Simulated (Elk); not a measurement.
# Dielectric function and optical constants of CsBr, part 2 of 2

Aim: the dielectric function of CsBr, and the optical constants that follow from it. The cell comes from an older database entry, whose edges can differ from later determinations, mostly by under a per cent.

Elk 11.2.3 (patched build); DFT, PBE, all-electron APW+lo, Dirac cores, scalar-relativistic bands, independent-particle optical response without local fields.

So far. Step 2 (Ground state): There is a gap, 4.56 eV on this mesh (points off the mesh can give less), so no carriers' term is needed.

The database entry behind the starting cell differs from later determinations by our own check (0.1 to 0.3 % short, probably kX units), so it need not match the best structure at ambient conditions.

### Step 3. Independent particles

With the density converged, the vertical transitions are summed over the zone.

This step: DFT, PBE, all-electron APW+lo, Dirac cores, scalar-relativistic bands, independent-particle optical response without local fields (Elk 11.2.3 (patched build)).

elk.in reads:

```
tasks
  121

optcomp
  1 1

xctype
  20

nempty
  14

lorbcnd
  .true.

rgkmax
  7.0

swidth
  0.0055124

wplot
  400 100 0
  0.0 0.80849

sppath
  './'

avec
  8.099366170146 0.000000000000 0.000000000000
  0.000000000000 8.099366170146 0.000000000000
  0.000000000000 0.000000000000 8.099366170146

atoms
  2
  'Cs.in'
  1
  0.000000000000 0.000000000000 0.000000000000   0.000 0.000 0.000
  'Br.in'
  1
  0.500000000000 0.500000000000 0.500000000000   0.000 0.000 0.000

ngridk
  8 8 8
```

Started as:

```sh
$ OMP_NUM_THREADS=4 elk
```

What it wrote:

```text
┌─────────────────────────────────┐
│ Elk code version 11.2.3 started │
└─────────────────────────────────┘

Info(readinput): the functional depends on the density's gradient
 muffin-tin radial points multiplied by    2.00000
 (not where nrmtscf is given)

┌────────────────────┐
│ Current task : 121 │
└────────────────────┘

Info(dielectric):
 dielectric tensor written to EPSILON_ij.OUT
 optical conductivity written to SIGMA_ij.OUT
 for components
  i = 1, j = 1

┌──────────────────┐
│ Elk code stopped │
└──────────────────┘
```

Wall time 1.1 s (4 threads of Arm Neoverse V2, shared host); peak memory 0.04 GiB; 4.8 s of CPU time.

Numbers from this step:

* electronic dielectric constant ε∞, mean over x, y and z (by symmetry where fewer were run): 3.35
* main peak of Im epsilon, first axis: 6.422 eV

The Im ε, E ∥ x has structure finer than the step of the table below, so its rows give means over 0.5 eV, whole bins alone (the curve runs from 0 to 21.9 eV). Peaks (eV: height): 6.44: 5.13, 8.36: 4.47, 12.10: 4.34, 14.69: 3.37, 18.15: 1.24.

Values under the direct gap are tails of Lorentzian lines. Table of Im ε, E ∥ x by photon energy; means over each step:

```
photon energy (eV)  Im ε, E ∥ x
               0.5      0.00519
               1.0       0.0107
               1.5       0.0170
               2.0       0.0245
               2.5       0.0343
               3.0       0.0480
               3.5       0.0695
               4.0        0.112
               4.5        0.262
               5.0        0.750
               5.5         1.57
               6.0         3.27
               6.5         5.01
               7.0         3.75
               7.5         3.48
               8.0         3.76
               8.5         4.16
               9.0         2.52
               9.5         1.57
              10.0         1.30
              10.5         1.04
              11.0         1.37
              11.5         2.09
              12.0         3.89
              12.5         3.91
              13.0         3.42
              13.5         3.21
              14.0         2.77
              14.5         3.05
              15.0         2.87
              15.5         2.02
              16.0         1.44
              16.5        0.874
              17.0        0.573
              17.5        0.794
              18.0         1.10
              18.5         1.02
              19.0        0.804
              19.5        0.521
              20.0        0.362
              20.5        0.340
              21.0        0.333
              21.5        0.353
```

The Re ε, E ∥ x by photon energy:

```
photon energy (eV)  Re ε, E ∥ x
                 0         3.35
                 1         3.38
                 2         3.50
                 3         3.73
                 4         4.20
                 5         5.23
                 6         6.29
                 7         2.36
                 8         2.60
                 9       0.0602
                10         1.20
                11         2.43
                12         2.87
                13        0.622
                14        0.364
                15       -0.946
                16        -1.18
                17       -0.304
                18        0.143
                19       -0.315
                20       -0.129
                21        0.117
```

The loss function −Im 1/ε at q → 0, E ∥ x has structure finer than the step of the table below, so its rows give means over 0.5 eV, whole bins alone (the curve runs from 0 to 21.9 eV). Peaks (eV: height): 9.46: 0.569, 17.16: 1.67, 20.63: 2.99.

Values under the direct gap are tails of Lorentzian lines. Loss function −Im 1/ε at q → 0, E ∥ x against energy loss; means over each step:

```
energy loss (eV)  loss function −Im 1/ε at q → 0, E ∥ x
             0.5                                 4.6e-4
             1.0                                 9.3e-4
             1.5                                0.00144
             2.0                                0.00200
             2.5                                0.00264
             3.0                                0.00344
             3.5                                0.00450
             4.0                                0.00628
             4.5                                 0.0119
             5.0                                 0.0261
             5.5                                 0.0443
             6.0                                 0.0675
             6.5                                  0.123
             7.0                                  0.192
             7.5                                  0.186
             8.0                                  0.189
             8.5                                  0.230
             9.0                                  0.407
             9.5                                  0.521
            10.0                                  0.408
            10.5                                  0.256
            11.0                                  0.165
            11.5                                  0.136
            12.0                                  0.169
            12.5                                  0.234
            13.0                                  0.284
            13.5                                  0.306
            14.0                                  0.359
            14.5                                  0.328
            15.0                                  0.313
            15.5                                  0.389
            16.0                                  0.433
            16.5                                  0.598
            17.0                                   1.32
            17.5                                   1.27
            18.0                                  0.908
            18.5                                  0.900
            19.0                                   1.08
            19.5                                   1.41
            20.0                                   2.50
            20.5                                   2.91
            21.0                                   2.68
            21.5                                   2.29
```

Table of refractive index n and extinction k by photon energy:

```
photon energy (eV)      n        k
                 0   1.83        0
                 1   1.84  0.00290
                 2   1.87  0.00653
                 3   1.93   0.0123
                 4   2.05   0.0266
                 5   2.29    0.172
                 6   2.59    0.635
                 7   1.81    0.949
                 8   1.88    0.960
                 9   1.11     1.08
                10   1.21    0.505
                11   1.63    0.462
                12   1.99     1.04
                13   1.46     1.23
                14   1.25     1.10
                15   1.02     1.41
                16  0.578     1.23
                17  0.403    0.683
                18  0.799    0.704
                19  0.531    0.772
                20  0.350    0.501
                21  0.484    0.341
```

Reflectivity at normal incidence, E ∥ x against photon energy; read off at these points:

```
photon energy (eV)  reflectivity at normal incidence, E ∥ x (%)
              0.00                                         8.61
              0.50                                         8.64
              1.00                                         8.75
              1.50                                         8.93
              2.00                                         9.20
              2.50                                         9.57
              3.00                                         10.1
              3.50                                         10.8
              4.00                                         11.9
              4.50                                         13.5
              5.00                                         15.7
              5.50                                         17.6
              6.00                                         22.0
              6.38                                         24.4
              6.50                                         23.8
              7.00                                         17.7
              7.50                                         17.8
              8.00                                         18.4
              8.50                                         25.1
              8.80                                         25.6
              9.00                                         21.1
              9.50                                         10.1
             10.00                                         5.81
             10.50                                         4.57
             11.00                                         8.51
             11.50                                         12.4
             12.00                                         20.6
             12.50                                         23.3
             13.00                                         22.9
             13.50                                         21.7
             13.70                                         25.7
             14.00                                         20.2
             14.50                                         22.3
             15.00                                         32.8
             15.50                                         35.1
             16.00                                         42.3
             16.50                                         44.4
             16.67                                         45.8
             17.00                                         33.8
             17.50                                         13.7
             18.00                                         14.4
             18.50                                         27.2
             19.00                                         27.8
             19.50                                         40.1
             20.00                                         32.5
             20.50                                         22.5
             21.00                                         16.5
             21.50                                         13.1
```

Optical constants at common wavelengths, from n + ik = √ε:

```
wavelength (nm)     n      k  R (%)     1/α
           1550  1.84  0.002    8.7   54 µm
            633  1.87  0.006    9.2  7.9 µm
            450  1.91  0.011    9.8  3.4 µm
            405  1.94  0.013   10.2  2.5 µm
            365  1.97  0.016   10.6  1.8 µm
            308  2.05  0.027   11.9  898 nm
            193  2.35  1.091   24.3   14 nm
```

Below the direct gap, k and the depth come from the tails of the Lorentzian lines, not from transitions.

Rows near the edge hang on the gap, which this functional as a rule makes too small, and phonon-assisted absorption is left out.

### Step 4. Summary of results

| Property | Result |
| --- | --- |
| electronic dielectric constant ε∞, mean over x, y and z (by symmetry where fewer were run) (independent particles) | 3.35 |
| main peak of Im epsilon, first axis | 6.42 eV |

What this shows: At this level (PBE, independent particles) CsBr has ε∞ = 3.35 and n = 1.84 at 1550 nm, and Im ε peaks at 6.4 eV. On the mesh the gap is 4.56 eV and the least direct gap 4.56 eV. Distinct maxima of Im ε, read by a parabola through the highest points, lie at 6.42 eV (5.1), 8.35 eV (4.5), 12.10 eV (4.3) and 12.48 eV (4.2). Excitons and phonon-assisted transitions are missing, and so are local fields; PBE gaps are as a rule too small, which pulls the onset down and ε∞ up. Spin-orbit coupling is left out although heavy atoms are present. The sum runs over mesh points, so small or evenly spaced maxima can still be ripples of the mesh.

[Machine, clock and banner lines and Python warnings are left out of the logs.]

[Logs are printed without paths, hosts, clocks, repeated set-up lines and the standing remarks that a program may print on its own settings, such as how far it seeks lower states.]

[Hosts, paths, dates, database ids (printed as entryN), source tags and the programs' standing remarks are cut or masked in the printed files.]
